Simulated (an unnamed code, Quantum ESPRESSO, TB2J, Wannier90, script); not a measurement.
# TB2J couplings of MnPd against the force theorem without a model, part 2 of 2

How far can couplings from a Wannier model of MnPd be trusted?

Quantum ESPRESSO, Wannier90 and TB2J, beside the unnamed code; PBE, plane waves, collinear spins.

So far. Step 2 (Self-consistent run): The run ends antiferromagnetic, in the typed pattern.

In doubt: a PseudoDojo file used here is known to give poor structures and forces (steps 7, 8), which bears on pressures, cells, forces and phonons; couplings from runs with rigid moments are approximate, which bears on exchange couplings and what follows from them.

## Step 7: Couplings by TB2J, mesh 5×5×5

TB2J builds Green's functions from the two spin models and rotates the on-site exchange splitting of each magnetic atom.

The run is started by

```sh
> OMP_NUM_THREADS=1 wann2J.py --posfile POSCAR --efermi 17.9660 --kmesh 5 5 5 --elements Mn --prefix_up w_up --prefix_down w_dn --emin -9.5 --nz 60 --rcut 8 --np 1 --output_path TB2J_results > tb2j.out
```

Numbers of over 12 decimals in the logs are rounded to 6 here.

Output:

```text
TB2J version 0.9.22
Copyright (C) 2018-2026  TB2J group.
This software is distributed with the 2-Clause BSD License, without any warranty. For more details, see the LICENSE file delivered with this software.
Reading atomic structure from file ./POSCAR.
Reading Wannier90 hamiltonian: spin up.
Reading Wannier90 hamiltonian: spin down.
Starting to calculate exchange.
Using CPU for calculation.
starting to prepare eigenvalues and eigenvectors for 125 k-points...
Finished preparing eigenvalues and eigenvectors.
starting to prepare eigenvalues and eigenvectors for 125 k-points...
Finished preparing eigenvalues and eigenvectors.
A gap is found at -8.773434, set emin to it.
Green's function Calculation started.
All calculation finished. The results are in TB2J_results directory.
```

exchange.out, its first lines:

```text
==========================================================================================
Information:
Exchange parameters generated by TB2J 0.9.22
 Input from collinear Wannier90 data.
 Tight binding data from ./.
 Prefix of wannier function files:w_up and w_dn.
Warning: Please check if the noise level of Wannier function Hamiltonian to make sure it is much smaller than the exchange values.

Wannier90 WS interpolation: global ndegen Wigner-Seitz weights (scheme 1).

==========================================================================================
Cell (Angstrom):
5.75400000  0.00000000  0.00000000
2.87700000  2.87700000  0.00000000
0.00000000  0.00000000  3.58500000

==========================================================================================
Atoms:
(Note: charge and magmoms only count the wannier functions.)
Atom number        x             y             z       w_charge  w_magmom
Mn1             0.00000000    0.00000000    0.00000000    6.7064    4.0690
Mn2             2.87700000    0.00000000    0.00000000    6.7064   -4.0690
Pd1             1.43850000    1.43850000    1.79250000   10.3216   -0.0000
Pd2             4.31550000    1.43850000    1.79250000   10.3216   -0.0000
Total                                                    34.0560    0.0000

==========================================================================================
Orbitals used in decomposition:
The name of the orbitals for the decomposition:
Mn1 : ['orb_1', 'orb_2', 'orb_3', 'orb_4', 'orb_5', 'orb_6', 'orb_7', 'orb_8', 'orb_9']
Mn2 : ['orb_1', 'orb_2', 'orb_3', 'orb_4', 'orb_5', 'orb_6', 'orb_7', 'orb_8', 'orb_9']

==========================================================================================
Exchange:
    i      j          R        J_iso(meV)          vector          distance(A)
----------------------------------------------------------------------------------------
   Mn1   Mn2   ( -1,   0,   0) -23.6119   (-2.877,  0.000,  0.000)  2.877
J_iso: -23.6119
Combined J tensor (meV) [J = Jiso*I + DMI_antisymmetric + Jani_symmetric]:
[[-23.612   0.      0.   ]
 [  0.    -23.612   0.   ]
 [  0.      0.    -23.612]]
----------------------------------------------------------------------------------------
   Mn1   Mn2   ( -1,   1,   0) -23.6119   ( 0.000,  2.877,  0.000)  2.877
J_iso: -23.6119
Combined J tensor (meV) [J = Jiso*I + DMI_antisymmetric + Jani_symmetric]:
[[-23.612   0.      0.   ]
 [  0.    -23.612   0.   ]
 [  0.      0.    -23.612]]
----------------------------------------------------------------------------------------
   Mn1   Mn2   (  0,  -1,   0) -23.6119   ( 0.000, -2.877,  0.000)  2.877
J_iso: -23.6119
Combined J tensor (meV) [J = Jiso*I + DMI_antisymmetric + Jani_symmetric]:
[[-23.612   0.      0.   ]
 [  0.    -23.612   0.   ]
 [  0.      0.    -23.612]]
----------------------------------------------------------------------------------------
   Mn1   Mn2   (  0,   0,   0) -23.6119   ( 2.877,  0.000,  0.000)  2.877
J_iso: -23.6119
Combined J tensor (meV) [J = Jiso*I + DMI_antisymmetric + Jani_symmetric]:
```

## Step 8: Couplings by TB2J, mesh 9×9×7

A finer mesh tests the convergence of the sums.

The run is started by

```sh
> OMP_NUM_THREADS=1 wann2J.py --posfile POSCAR --efermi 17.9660 --kmesh 9 9 7 --elements Mn --prefix_up w_up --prefix_down w_dn --emin -9.5 --nz 60 --rcut 8 --np 1 --output_path TB2J_results > tb2j.out
```

Output:

```text
TB2J version 0.9.22
Copyright (C) 2018-2026  TB2J group.
This software is distributed with the 2-Clause BSD License, without any warranty. For more details, see the LICENSE file delivered with this software.
Reading atomic structure from file ./POSCAR.
Reading Wannier90 hamiltonian: spin up.
Reading Wannier90 hamiltonian: spin down.
Starting to calculate exchange.
Using CPU for calculation.
starting to prepare eigenvalues and eigenvectors for 567 k-points...
Finished preparing eigenvalues and eigenvectors.
starting to prepare eigenvalues and eigenvectors for 567 k-points...
Finished preparing eigenvalues and eigenvectors.
A gap is found at -8.773434, set emin to it.
Green's function Calculation started.
All calculation finished. The results are in TB2J_results directory.
```

From the coarser to the finer mesh the mean of the nearest shell goes from -23.6 to -25.0 meV.

## Step 9: The force theorem without a model

The same theorem can be summed over the plane-wave states with the whole exchange field, which needs no model and serves as the reference.

Input file input.yaml:

```yaml
crystal:
  lattice:
    - [5.754, 0.0, 0.0]
    - [2.877, 2.877, 0.0]
    - [0.0, 0.0, 3.585]
  atoms:
    - { symbol: Mn, position: [0.0, 0.0, 0.0], spin: 3.5 }
    - { symbol: Mn, position: [0.5, 0.0, 0.0], spin: -3.5 }
    - { symbol: Pd, position: [0.0, 0.5, 0.5] }
    - { symbol: Pd, position: [0.5, 0.5, 0.5] }
magnetization:
  spin_polarized: true
kpoints:
  mp_grid: { grid: [7, 7, 6] }
scf:
  occupations: { method: fermi_dirac, width: 0.1 }
  max_iter: 120
hamiltonian:
  xc: pbe
output:
  eigenstates:
    nscf_kmesh: { grid: [6, 12, 7] }
    top_band: c99
    exchange_couplings: { magnetic: [{ species: Mn }], moments: rigid }
```

The run is started by

```sh
> dft run input.yaml --threads 2 --pin off --max-ram 5120MiB --backend cpu --events-out ev --progress --plain --runs-dir out
```

Output:

```text
Engine: dft, aarch64-unknown-linux-gnu
Pseudopotentials: kind: paw
Pseudopotential: Mn, paw, valence charge 15, recommended cutoff 420 eV (normal), Mn.paw
Pseudopotential: Pd, paw, valence charge 18, recommended cutoff 420 eV (normal), Pd.paw
Functional definition: PBE
  parameter kappa = 0.804
  parameter beta = 0.066725
  exchange = pbe_x(kappa = kappa, mu = beta*pi^2/3)
[...]
k-point 0 ↑: bands = [... 29 lower, 16.7747, 16.8950, 16.8950, 18.8438, 18.8438, 18.8738, 19.1098, 19.1993, ... 7 higher]
  k-point 1 ↑: bands = [... 29 lower, 16.2176, 16.3975, 16.7767, 18.5611, 18.5611, 18.7417, 18.9047, 19.0684, ... 7 higher]
  k-point 2 ↑: bands = [... 29 lower, 15.7598, 16.0854, 16.7804, 17.0704, 18.0917, 18.0917, 18.4048, 18.9916, ... 7 higher]
  k-point 39 ↓: bands = [... 29 lower, 15.5773, 15.6011, 15.7287, 16.1974, 18.3717, 18.5800, 18.5876, 18.6454, ... 7 higher]
[key lines of the parts left out:]
SCF converged after 11 iterations
Magnetization: 0.0000 μB (33.0000 up, 33.0000 down)
Free energy (F): -21744.551845 eV
Fermi energy:    17.849377 eV
```

Run time: 46 s. Hardware: 2 threads; peak memory 0.78 GiB; 90 s of CPU time.

Both sets by shell (meV; means, or a range where the pairs of a shell differ clearly):

```csv
pair,distance (Å),pairs,TB2J,without a model
Mn-Mn opposed,2.877,8,-25.0,-23.5
Mn-Mn,3.585,4,9.75,10.2
Mn-Mn,4.069,8,2.89,2.95
Mn-Mn opposed,4.597,16,-3.56,-2.95
Mn-Mn,5.423,16,-2.02,-2.45
Mn-Mn,5.754,8,2.05,2.28
Mn-Mn opposed,6.433,16,-0.0646,-0.102
Mn-Mn,6.779,16,0.805,0.633
```

## Step 10: What came out

| Property | Result |
| --- | --- |
| J of Mn-Mn opposed at 2.877 Å, TB2J (E = −Σ J e·e, ordered pairs) | -25.0 meV |
| J of Mn-Mn opposed at 2.877 Å, without a model | -23.5 meV |
| r.m.s. difference over the listed pairs | 7.5 % of the reference |

What this shows: For the strongest shell of the reference, Mn-Mn opposed at 2.877 Å, TB2J gives -25.0 meV and the sum without a model -23.5 meV; over all listed pairs the two differ by 7.5 % of the reference (r.m.s.). That is under the 25 % taken as the bar, though single shells miss by more. TB2J takes the on-site part of the exchange splitting and leaves out spin-dependent hoppings, so its couplings hang on the Wannier functions. The reference is free of that choice, but its convergence in the mesh wasn't tested. Potentials (norm-conserving and PAW), meshes and smearings (0.136 and 0.1 eV) differ too, and the largest site moments are 3.89 and 3.83 μB. Both rotate rigid moments at a frozen potential, which can miss size and sign. The typed state was kept; it was not shown to be the lowest, and a real sample may order otherwise.

[Logs and program files are shortened in this print: banners, set-up blocks, solver, clock and traceback lines can be left out without a mark of their own.]

[Logs are printed without paths, hosts, clocks, repeated set-up lines and the standing remarks that a program may print on its own settings, such as how far it seeks lower states.]

[Hosts, paths, dates, database ids (printed as entryN), source tags and the programs' standing remarks are cut or masked in the printed files.]

[Where a cell is said to come from a database of computed structures, the database is the Materials Project.]

[Lattice constants of own cells that a recipe calls measured were typed without a cited source.]

[This study's Quantum ESPRESSO runs used version 7.5.]
